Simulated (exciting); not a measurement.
# Electron–core-hole interaction in the Ag L₃ spectrum of TaAgO3

How far do the exchange and direct terms reshape the Ag L₃ edge of TaAgO3?

Main program and level: exciting sodium; X-ray absorption, core-level Bethe-Salpeter equation, exchange and statically screened direct term, Tamm-Dancoff, all-electron LAPW+lo LDA.

Most raw output is cut from this account.

## 1. Set-up

Symmetry: R-3c, No. 167, trigonal system. Conventional cell: a = 5.576 Å, b = 5.576 Å, c = 13.933 Å, α = 90.00°, β = 90.00°, γ = 120.00°. Nearest to Ta lie 6 O at 2.01 Å. Nearest to Ag lie 3 O at 2.47 Å. O has 2 Ta at 2.01 Å and 1 Ag at 2.47 Å nearest. Farther neighbours and most contacts between anions are not listed.

Structure file:

```
Ta Ag O
1.0
     2.78783    1.60955    4.64445
    -2.78783    1.60955    4.64445
     0.00000   -3.21911    4.64445
Ta Ag O
2 2 6
Direct
  0.00000 0.00000 0.00000
  0.50000 0.50000 0.50000
  0.75000 0.75000 0.75000
  0.25000 0.25000 0.25000
  0.80653 0.25000 0.69347
  0.25000 0.69347 0.80653
  0.69347 0.80653 0.25000
  0.75000 0.30653 0.19347
  0.19347 0.75000 0.30653
  0.30653 0.19347 0.75000
```

Differences between curves are given as r.m.s. difference over r.m.s. height.

## 2. The self-consistent potential

The species files are the program's own, with muffin-tin radii set in the input.

input.xml reads:

```
<input>
  <title>TaAgO3</title>
  <structure speciespath="." autormt="false" epslat="1.0e-5">
    <crystal>
      <basevect>5.2682318572 3.0416150810 8.7767291203</basevect>
      <basevect>-5.2682318572 3.0416150810 8.7767291203</basevect>
      <basevect>0.0000000000 -6.0832301618 8.7767291203</basevect>
    </crystal>
    <species speciesfile="Ta.xml" rmt="2.135">
      <atom coord="0.0000000000 0.0000000000 0.0000000000"/>
      <atom coord="0.5000000000 0.5000000000 0.5000000000"/>
    </species>
    <species speciesfile="Ag.xml" rmt="2.245">
      <atom coord="0.7500000000 0.7500000000 0.7500000000"/>
      <atom coord="0.2500000000 0.2500000000 0.2500000000"/>
    </species>
    <species speciesfile="O.xml" rmt="1.548">
      <atom coord="0.8065260000 0.2500000000 0.6934740000"/>
      <atom coord="0.2500000000 0.6934740000 0.8065260000"/>
      <atom coord="0.6934740000 0.8065260000 0.2500000000"/>
      <atom coord="0.7500000000 0.3065260000 0.1934740000"/>
      <atom coord="0.1934740000 0.7500000000 0.3065260000"/>
      <atom coord="0.3065260000 0.1934740000 0.7500000000"/>
    </species>
  </structure>
  <groundstate do="fromscratch" xctype="LDA_PW" ngridk="3 3 3" rgkmax="6.5" gmaxvr="14" nempty="8" swidth="0.001" maxscl="100" epsengy="1e-5"/>
</input>
```

The run is started by

```bash
> OMP_NUM_THREADS=1 mpirun -n 2 exciting
```

Wall time 3.2 min (2 MPI ranks of Arm Neoverse V1, shared host).

The warnings file holds hints only, no warning.

The mesh shows a gap of 1.94 eV. Core levels (Dirac, from the valence top):

| atom | level | energy (eV) |
| --- | --- | --- |
| Ag | 2s1/2 | -3716.6 |
| Ag | 2p1/2 | -3455.5 |
| Ag | 2p3/2 | -3280.4 |
| Ag | 3s1/2 | -675.8 |
| Ag | 3p1/2 | -571.8 |
| Ag | 3p3/2 | -540.9 |
| Ag | 3d3/2 | -356.0 |
| Ag | 3d5/2 | -349.8 |

## 3. A richer basis for the empty states

Each species file gets more local orbitals, built from u and its energy derivative at 0.15 Ha and u at 0.9 Ha.

input.xml is that of step 2.

SPECIES.xml, added lines reads:

```
<lo l="L">  <!-- L = 0, 1, 2, and 3 from Cs on -->
  <wf matchingOrder="0" trialEnergy="0.1500" searchE="false"/>
  <wf matchingOrder="1" trialEnergy="0.1500" searchE="false"/>
  <wf matchingOrder="0" trialEnergy="0.9000" searchE="false"/>
</lo>
```

The run is started by

```bash
> OMP_NUM_THREADS=1 mpirun -n 2 exciting
```

Elapsed: 4 min, on 2 MPI ranks.

Against the first ground state the total energy moves by -9 meV an atom and the gap by 0.00 eV.

## 4. Screening, kernels and BSE for Ag atom 3

The absorber has 3 O at 2.47 Å, 6 O at 2.84 Å and 3 O at 3.10 Å (distorted cuboctahedral, site symmetry 32).

Edit input.xml of step 3 so:

```diff
@@ -25,3 +25,19 @@
   </structure>
-  <groundstate do="fromscratch" xctype="LDA_PW" ngridk="3 3 3" rgkmax="6.5" gmaxvr="14" nempty="8" swidth="0.001" maxscl="100" epsengy="1e-5"/>
+  <groundstate do="skip" xctype="LDA_PW" ngridk="3 3 3" rgkmax="6.5" gmaxvr="14" nempty="8" swidth="0.001" maxscl="100" epsengy="1e-5"/>
+  <xs xstype="BSE" ngridk="2 2 2" ngridq="2 2 2" vkloff="0.097 0.273 0.493" rgkmax="6.5" nempty="56" gqmax="3" lmaxapwwf="5" lmaxemat="3" broad="0.04410" tevout="true">
+    <energywindow intv="120.183 121.800" points="439"/>
+    <screening screentype="full" nempty="86"/>
+    <BSE xas="true" xasspecies="2" xasatom="1" xasedge="L3" bsetype="singlet" nstlxas="1 52"/>
+    <qpointset>
+      <qpoint>0 0 0</qpoint>
+    </qpointset>
+    <plan>
+      <doonly task="xsgeneigvec"/>
+      <doonly task="writepmatxs"/>
+      <doonly task="scrgeneigvec"/>
+      <doonly task="scrwritepmat"/>
+      <doonly task="screen"/>
+      <doonly task="scrcoulint"/>
+    </plan>
+  </xs>
 </input>
```

input.xml for the exchange start (cutoff and plan only) reads:

```
  gqmax="2"
  <plan>
    <doonly task="exccoulint"/>
  </plan>
```

input.xml for the last start (plan only) reads:

```
  <plan>
    <doonly task="bse"/>
  </plan>
```

The run is started by

```bash
> OMP_NUM_THREADS=1 mpirun -n 2 exciting
> OMP_NUM_THREADS=1 mpirun -n 2 exciting
> OMP_NUM_THREADS=2 exciting
```

Wall time 13 min (2 MPI ranks).

Wall time by task: xsgeneigvec 24 s, writepmatxs 12 s, scrgeneigvec 21 s, scrwritepmat 10 s, screen 2.8 min, scrcoulint 2 min, exccoulint 6.4 min, bse 7.3 s.

The Ag L₃ spectrum of Ag atom 3 (energy from the Kohn–Sham onset, core level to the lowest empty state found on the meshes used, 3282.35 eV; the ground-state mesh sets it, and the shifted mesh has its lowest transition 0.19 eV above it; Im ε scaled to the maximum of the singlet run; cut below the end of the band set):

| E (eV) | isotropic | ε ⊥ c | ε ∥ c |
| --- | --- | --- | --- |
| -5.5 | 0.03 | 0.02 | 0.03 |
| -5.0 | 0.03 | 0.03 | 0.03 |
| -4.5 | 0.03 | 0.03 | 0.03 |
| -4.0 | 0.04 | 0.03 | 0.04 |
| -3.5 | 0.04 | 0.04 | 0.05 |
| -3.0 | 0.05 | 0.04 | 0.05 |
| -2.5 | 0.06 | 0.05 | 0.07 |
| -2.0 | 0.07 | 0.07 | 0.09 |
| -1.5 | 0.10 | 0.09 | 0.11 |
| -1.0 | 0.13 | 0.11 | 0.16 |
| -0.5 | 0.18 | 0.15 | 0.22 |
| 0.0 | 0.22 | 0.20 | 0.27 |
| 0.5 | 0.25 | 0.23 | 0.29 |
| 1.0 | 0.26 | 0.25 | 0.28 |
| 1.5 | 0.25 | 0.25 | 0.27 |
| 2.0 | 0.24 | 0.23 | 0.25 |
| 2.5 | 0.22 | 0.21 | 0.22 |
| 3.0 | 0.19 | 0.19 | 0.19 |
| 3.5 | 0.18 | 0.18 | 0.17 |
| 4.0 | 0.18 | 0.19 | 0.17 |
| 4.5 | 0.20 | 0.21 | 0.17 |
| 5.0 | 0.23 | 0.24 | 0.19 |
| 5.5 | 0.25 | 0.27 | 0.21 |
| 6.0 | 0.28 | 0.30 | 0.24 |
| 6.5 | 0.30 | 0.32 | 0.27 |
| 7.0 | 0.33 | 0.34 | 0.31 |
| 7.5 | 0.35 | 0.35 | 0.34 |
| 8.0 | 0.37 | 0.37 | 0.38 |
| 8.5 | 0.40 | 0.38 | 0.43 |
| 9.0 | 0.44 | 0.42 | 0.49 |
| 9.5 | 0.53 | 0.49 | 0.61 |
| 10.0 | 0.68 | 0.62 | 0.80 |
| 10.5 | 0.86 | 0.78 | 1.01 |
| 11.0 | 0.97 | 0.90 | 1.12 |
| 11.5 | 1.00 | 0.94 | 1.12 |
| 12.0 | 0.97 | 0.93 | 1.06 |
| 12.5 | 0.91 | 0.89 | 0.95 |
| 13.0 | 0.83 | 0.82 | 0.84 |
| 13.5 | 0.76 | 0.76 | 0.77 |
| 14.0 | 0.74 | 0.74 | 0.75 |
| 14.5 | 0.77 | 0.76 | 0.78 |
| 15.0 | 0.80 | 0.80 | 0.82 |
| 15.5 | 0.82 | 0.81 | 0.82 |
| 16.0 | 0.79 | 0.80 | 0.78 |
| 16.5 | 0.75 | 0.77 | 0.71 |
| 17.0 | 0.71 | 0.75 | 0.64 |
| 17.5 | 0.68 | 0.73 | 0.59 |
| 18.0 | 0.65 | 0.70 | 0.55 |
| 18.5 | 0.62 | 0.67 | 0.53 |
| 19.0 | 0.60 | 0.64 | 0.52 |
| 19.5 | 0.58 | 0.61 | 0.53 |
| 20.0 | 0.57 | 0.59 | 0.54 |
| 20.5 | 0.55 | 0.56 | 0.54 |
| 21.0 | 0.52 | 0.53 | 0.52 |
| 21.5 | 0.50 | 0.51 | 0.49 |
| 22.0 | 0.49 | 0.50 | 0.47 |
| 22.5 | 0.48 | 0.49 | 0.46 |

Maxima (height): 1.0 eV (0.26), 11.5 eV (1.00) and 15.5 eV (0.82).

The Hamiltonian has 1664 rows. The lowest groups of eigenvalues and the brightest ones, on the scale above (the program counts from the shifted mesh's onset, 0.19 eV higher). Core spinors bring spin-forbidden partners, so dark means forbidden by spin or by symmetry, and the shifted mesh splits states that symmetry would keep together:

| energy (eV) | states within 10 meV | relative strength |
| --- | --- | --- |
| -0.304 | 4 | 0.066 |
| -0.226 | 4 | 0.10 |
| -0.052 | 4 | 0.43 |
| 0.170 | 4 | 0.014 |
| 0.232 | 4 | 0.11 |
| 0.264 | 4 | 0.047 |
| 10.485 | 4 | 1.00 |
| 10.778 | 4 | 0.88 |
| 10.847 | 4 | 0.60 |
| 10.873 | 4 | 0.46 |
| 10.924 | 4 | 0.51 |
| 11.849 | 4 | 0.47 |
| 15.576 | 4 | 0.52 |

## 5. Independent particles

Edit input.xml of step 4 so:

```diff
@@ -29,3 +29,3 @@
     <screening screentype="full" nempty="86"/>
-    <BSE xas="true" xasspecies="2" xasatom="1" xasedge="L3" bsetype="singlet" nstlxas="1 52"/>
+    <BSE xas="true" xasspecies="2" xasatom="1" xasedge="L3" bsetype="IP" nstlxas="1 52"/>
     <qpointset>
@@ -34,8 +34,3 @@
     <plan>
-      <doonly task="xsgeneigvec"/>
-      <doonly task="writepmatxs"/>
-      <doonly task="scrgeneigvec"/>
-      <doonly task="scrwritepmat"/>
-      <doonly task="screen"/>
-      <doonly task="scrcoulint"/>
+      <doonly task="bse"/>
     </plan>
```

The run is started by

```bash
> OMP_NUM_THREADS=2 exciting
```

Wall time 3 s (2 threads).

Maxima (height): 2.6 eV (0.22), 13.2 eV (0.79) and 16.8 eV (0.84). Against the singlet run the r.m.s. difference is 31 %. Moving the earlier curve by +2.0 eV leaves 15 %. The highest maximum lies at 16.8 eV (0.84), against 11.5 eV (1.00).

## 6. Exchange alone

Edit input.xml of step 5 so:

```diff
@@ -29,3 +29,3 @@
     <screening screentype="full" nempty="86"/>
-    <BSE xas="true" xasspecies="2" xasatom="1" xasedge="L3" bsetype="IP" nstlxas="1 52"/>
+    <BSE xas="true" xasspecies="2" xasatom="1" xasedge="L3" bsetype="RPA" nstlxas="1 52"/>
     <qpointset>
```

The run is started by

```bash
> OMP_NUM_THREADS=2 exciting
```

The job ended after 7.5 s (2 threads).

Maxima (height): 2.6 eV (0.22), 13.2 eV (0.79) and 16.8 eV (0.84). The spectrum is that of the independent-particle run within 1 %.

## 7. Direct term alone

Edit input.xml of step 6 so:

```diff
@@ -29,3 +29,3 @@
     <screening screentype="full" nempty="86"/>
-    <BSE xas="true" xasspecies="2" xasatom="1" xasedge="L3" bsetype="RPA" nstlxas="1 52"/>
+    <BSE xas="true" xasspecies="2" xasatom="1" xasedge="L3" bsetype="triplet" nstlxas="1 52"/>
     <qpointset>
```

The run is started by

```bash
> OMP_NUM_THREADS=2 exciting
```

The job ended after 9 s (2 threads).

Maxima (height): 1.0 eV (0.26), 11.5 eV (1.00) and 15.5 eV (0.82). The spectrum is that of the singlet run within 1 %.

## 8. Local-field cutoff

Changed against the first singlet run: cutoff of the screened term (bohr⁻¹) from 3 to 1.5 and cutoff of the exchange term (bohr⁻¹) from 2 to 1.5.

Edit input.xml of step 7 so:

```diff
@@ -26,6 +26,6 @@
   <groundstate do="skip" xctype="LDA_PW" ngridk="3 3 3" rgkmax="6.5" gmaxvr="14" nempty="8" swidth="0.001" maxscl="100" epsengy="1e-5"/>
-  <xs xstype="BSE" ngridk="2 2 2" ngridq="2 2 2" vkloff="0.097 0.273 0.493" rgkmax="6.5" nempty="56" gqmax="3" lmaxapwwf="5" lmaxemat="3" broad="0.04410" tevout="true">
+  <xs xstype="BSE" ngridk="2 2 2" ngridq="2 2 2" vkloff="0.097 0.273 0.493" rgkmax="6.5" nempty="56" gqmax="1.5" lmaxapwwf="5" lmaxemat="3" broad="0.04410" tevout="true">
     <energywindow intv="120.183 121.800" points="439"/>
     <screening screentype="full" nempty="86"/>
-    <BSE xas="true" xasspecies="2" xasatom="1" xasedge="L3" bsetype="triplet" nstlxas="1 52"/>
+    <BSE xas="true" xasspecies="2" xasatom="1" xasedge="L3" bsetype="singlet" nstlxas="1 52"/>
     <qpointset>
@@ -34,3 +34,6 @@
     <plan>
-      <doonly task="bse"/>
+      <doonly task="xsgeneigvec"/>
+      <doonly task="screen"/>
+      <doonly task="scrcoulint"/>
+      <doonly task="exccoulint"/>
     </plan>
```

input.xml for the last start (plan only) reads:

```
  <plan>
    <doonly task="bse"/>
  </plan>
```

The run is started by

```bash
> OMP_NUM_THREADS=1 mpirun -n 2 exciting
> OMP_NUM_THREADS=2 exciting
```

Elapsed: 6.6 min, on 2 MPI ranks.

These settings are cheaper. Against the singlet run the r.m.s. difference is 6 %. The highest maximum lies at 11.8 eV (1.00), against 11.5 eV (1.00). The first bright state moves from -0.30 to -0.54 eV. The kernels miss the short-range part of the Coulomb interaction, its components above their cutoff.

| E (eV) | first run | this run |
| --- | --- | --- |
| -5.0 | 0.03 | 0.03 |
| -4.0 | 0.04 | 0.04 |
| -3.0 | 0.05 | 0.05 |
| -2.0 | 0.07 | 0.09 |
| -1.0 | 0.13 | 0.17 |
| 0.0 | 0.22 | 0.22 |
| 1.0 | 0.26 | 0.22 |
| 2.0 | 0.24 | 0.21 |
| 3.0 | 0.19 | 0.18 |
| 4.0 | 0.18 | 0.17 |
| 5.0 | 0.23 | 0.21 |
| 6.0 | 0.28 | 0.25 |
| 7.0 | 0.33 | 0.29 |
| 8.0 | 0.37 | 0.33 |
| 9.0 | 0.44 | 0.40 |
| 10.0 | 0.68 | 0.61 |
| 11.0 | 0.97 | 0.93 |
| 12.0 | 0.97 | 0.99 |
| 13.0 | 0.83 | 0.86 |
| 14.0 | 0.74 | 0.76 |
| 15.0 | 0.80 | 0.83 |
| 16.0 | 0.79 | 0.83 |
| 17.0 | 0.71 | 0.74 |
| 18.0 | 0.65 | 0.68 |
| 19.0 | 0.60 | 0.62 |
| 20.0 | 0.57 | 0.59 |
| 21.0 | 0.52 | 0.55 |
| 22.0 | 0.49 | 0.51 |

## 9. Ground state with other settings

In this try the input is made faulty on purpose, to show what that does.

Edit input.xml of step 8 so:

```diff
@@ -25,17 +25,3 @@
   </structure>
-  <groundstate do="skip" xctype="LDA_PW" ngridk="3 3 3" rgkmax="6.5" gmaxvr="14" nempty="8" swidth="0.001" maxscl="100" epsengy="1e-5"/>
-  <xs xstype="BSE" ngridk="2 2 2" ngridq="2 2 2" vkloff="0.097 0.273 0.493" rgkmax="6.5" nempty="56" gqmax="1.5" lmaxapwwf="5" lmaxemat="3" broad="0.04410" tevout="true">
-    <energywindow intv="120.183 121.800" points="439"/>
-    <screening screentype="full" nempty="86"/>
-    <BSE xas="true" xasspecies="2" xasatom="1" xasedge="L3" bsetype="singlet" nstlxas="1 52"/>
-    <qpointset>
-      <qpoint>0 0 0</qpoint>
-    </qpointset>
-    <plan>
-      <doonly task="xsgeneigvec"/>
-      <doonly task="screen"/>
-      <doonly task="scrcoulint"/>
-      <doonly task="exccoulint"/>
-    </plan>
-  </xs>
+  <groundstate do="fromscratch" xctype="LDA_PW" ngridk="3 3 3" rgkmax="4.5" gmaxvr="14" nempty="8" swidth="0.001" maxscl="100" epsengy="1e-5"/>
 </input>
```

SPECIES.xml, added lines is that of step 3.

The run is started by

```bash
> OMP_NUM_THREADS=1 mpirun -n 2 exciting
```

It took 81 s on 2 MPI ranks.

Against the second ground state the total energy moves by 1791 meV an atom and the gap by 0.07 eV.

## 10. Another input

Edit input.xml of step 9 so:

```diff
@@ -25,3 +25,19 @@
   </structure>
-  <groundstate do="fromscratch" xctype="LDA_PW" ngridk="3 3 3" rgkmax="4.5" gmaxvr="14" nempty="8" swidth="0.001" maxscl="100" epsengy="1e-5"/>
+  <groundstate do="skip" xctype="LDA_PW" ngridk="3 3 3" rgkmax="4.5" gmaxvr="14" nempty="8" swidth="0.001" maxscl="100" epsengy="1e-5"/>
+  <xs xstype="BSE" ngridk="2 2 2" ngridq="2 2 2" vkloff="0.097 0.273 0.493" rgkmax="4.5" nempty="56" gqmax="3" lmaxapwwf="5" lmaxemat="3" broad="0.04410" tevout="true">
+    <energywindow intv="120.188 121.805" points="439"/>
+    <screening screentype="full" nempty="86"/>
+    <BSE xas="true" xasspecies="2" xasatom="1" xasedge="L3" bsetype="singlet" nstlxas="1 52"/>
+    <qpointset>
+      <qpoint>0 0 0</qpoint>
+    </qpointset>
+    <plan>
+      <doonly task="xsgeneigvec"/>
+      <doonly task="writepmatxs"/>
+      <doonly task="scrgeneigvec"/>
+      <doonly task="scrwritepmat"/>
+      <doonly task="screen"/>
+      <doonly task="scrcoulint"/>
+    </plan>
+  </xs>
 </input>
```

input.xml for the exchange start (cutoff and plan only) reads:

```
  gqmax="2"
  <plan>
    <doonly task="exccoulint"/>
  </plan>
```

input.xml for the last start (plan only) reads:

```
  <plan>
    <doonly task="bse"/>
  </plan>
```

The run is started by

```bash
> OMP_NUM_THREADS=1 mpirun -n 2 exciting
> OMP_NUM_THREADS=1 mpirun -n 2 exciting
> OMP_NUM_THREADS=2 exciting
```

Run time: 10 min. Hardware: 2 MPI ranks.

Wall time by task: xsgeneigvec 11 s, writepmatxs 11 s, scrgeneigvec 7.7 s, scrwritepmat 8.6 s, screen 2 min, scrcoulint 91 s, exccoulint 6.1 min, bse 6.6 s.

The input has a fault: the basis cutoff rgkmax is far too low. The spectrum differs from the singlet run by 3 % r.m.s. The first bright state moves from -0.30 to -0.18 eV. The lowest bare transition of this run lies at 0.34 eV, against 0.19. A small basis shifts bands and core levels against each other.

| E (eV) | first run | this run |
| --- | --- | --- |
| -5.0 | 0.03 | 0.03 |
| -4.0 | 0.04 | 0.04 |
| -3.0 | 0.05 | 0.05 |
| -2.0 | 0.07 | 0.07 |
| -1.0 | 0.13 | 0.13 |
| 0.0 | 0.22 | 0.22 |
| 1.0 | 0.26 | 0.26 |
| 2.0 | 0.24 | 0.25 |
| 3.0 | 0.19 | 0.20 |
| 4.0 | 0.18 | 0.19 |
| 5.0 | 0.23 | 0.23 |
| 6.0 | 0.28 | 0.28 |
| 7.0 | 0.33 | 0.33 |
| 8.0 | 0.37 | 0.37 |
| 9.0 | 0.44 | 0.44 |
| 10.0 | 0.68 | 0.66 |
| 11.0 | 0.97 | 0.97 |
| 12.0 | 0.97 | 0.99 |
| 13.0 | 0.83 | 0.85 |
| 14.0 | 0.74 | 0.76 |
| 15.0 | 0.80 | 0.82 |
| 16.0 | 0.79 | 0.82 |
| 17.0 | 0.71 | 0.74 |
| 18.0 | 0.65 | 0.67 |
| 19.0 | 0.60 | 0.62 |
| 20.0 | 0.57 | 0.60 |
| 21.0 | 0.52 | 0.55 |
| 22.0 | 0.49 | 0.51 |

## 11. The levels of theory side by side

| level | curve passes 0.15 (eV) | highest maximum (eV) | its height |
| --- | --- | --- | --- |
| IP | 0.8 | 16.8 | 0.84 |
| RPA | 0.8 | 16.8 | 0.84 |
| direct only | -0.7 | 11.5 | 1.00 |
| singlet | -0.7 | 11.5 | 1.00 |

| E (eV) | IP | RPA | direct only | singlet |
| --- | --- | --- | --- | --- |
| -5.0 | 0.02 | 0.02 | 0.03 | 0.03 |
| -4.0 | 0.02 | 0.02 | 0.04 | 0.04 |
| -3.0 | 0.03 | 0.03 | 0.05 | 0.05 |
| -2.0 | 0.04 | 0.04 | 0.07 | 0.07 |
| -1.0 | 0.06 | 0.06 | 0.13 | 0.13 |
| 0.0 | 0.10 | 0.10 | 0.22 | 0.22 |
| 1.0 | 0.16 | 0.16 | 0.26 | 0.26 |
| 2.0 | 0.21 | 0.21 | 0.24 | 0.24 |
| 3.0 | 0.22 | 0.22 | 0.19 | 0.19 |
| 4.0 | 0.17 | 0.17 | 0.18 | 0.18 |
| 5.0 | 0.15 | 0.15 | 0.23 | 0.23 |
| 6.0 | 0.17 | 0.17 | 0.28 | 0.28 |
| 7.0 | 0.21 | 0.21 | 0.33 | 0.33 |
| 8.0 | 0.26 | 0.26 | 0.37 | 0.37 |
| 9.0 | 0.29 | 0.29 | 0.44 | 0.44 |
| 10.0 | 0.33 | 0.33 | 0.68 | 0.68 |
| 11.0 | 0.48 | 0.48 | 0.97 | 0.97 |
| 12.0 | 0.67 | 0.67 | 0.97 | 0.97 |
| 13.0 | 0.78 | 0.78 | 0.83 | 0.83 |
| 14.0 | 0.73 | 0.73 | 0.74 | 0.74 |
| 15.0 | 0.72 | 0.72 | 0.80 | 0.80 |
| 16.0 | 0.81 | 0.81 | 0.79 | 0.79 |
| 17.0 | 0.84 | 0.84 | 0.71 | 0.71 |
| 18.0 | 0.81 | 0.81 | 0.65 | 0.65 |
| 19.0 | 0.77 | 0.77 | 0.60 | 0.60 |
| 20.0 | 0.73 | 0.73 | 0.57 | 0.57 |
| 21.0 | 0.71 | 0.71 | 0.52 | 0.52 |
| 22.0 | 0.67 | 0.67 | 0.49 | 0.49 |

## 12. Outcome

| Quantity | Value |
| --- | --- |
| absorber and edge | Ag L₃, atom 3 |
| surroundings | 3 O at 2.47 Å, 6 O at 2.84 Å and 3 O at 3.10 Å (distorted cuboctahedral, site symmetry 32) |
| first bright state | -0.30 eV from the Kohn–Sham onset, on this mesh |
| highest maximum | 11.5 eV |
| cost of the BSE run | 13 min on 2 MPI ranks of Arm Neoverse V1, shared host; the last task ran on as many threads |

In words: Is a core exciton bound? Undecided on this mesh: the first bright state (over 5 % of the brightest) lies at -0.30 eV from the Kohn–Sham onset and at -0.50 eV from the lowest bare transition of its own mesh. Exchange alone changes the independent-particle spectrum by 0.0 % r.m.s. Leaving exchange out of the full kernel changes the spectrum by 0.0 % r.m.s. With 8 k points the binding energies are rough, and fine structure above the first lines is partly noise of the mesh. The kernel cutoff is low for a compact core orbital, so the effect of exchange is a lower bound. The zero comes from the unshifted 3×3×3 ground-state mesh; it is exact only where the band minimum lies on that mesh. The conduction states carry no spin here, so the exchange coupling to the spinor core hole is only partly held. This core level is treated alone, with no coupling to its spin–orbit partner. The Kohn–Sham onset, 3282 eV, is no photon energy (tabulated edge of the element: 3351 eV): the scale needs a rigid shift. Bands and screening come from semilocal DFT, whose small gap overscreens. Vibrations and energy-dependent lifetimes are left out. The structure is a Materials Project entry, computed there, and may be a hypothetical form.

[Logs are printed without paths, hosts, clocks, repeated set-up lines and the standing remarks that a program may print on its own settings, such as how far it seeks lower states.]

[Hosts, paths, dates, database ids (printed as entryN), source tags and the programs' standing remarks are cut or masked in the printed files.]
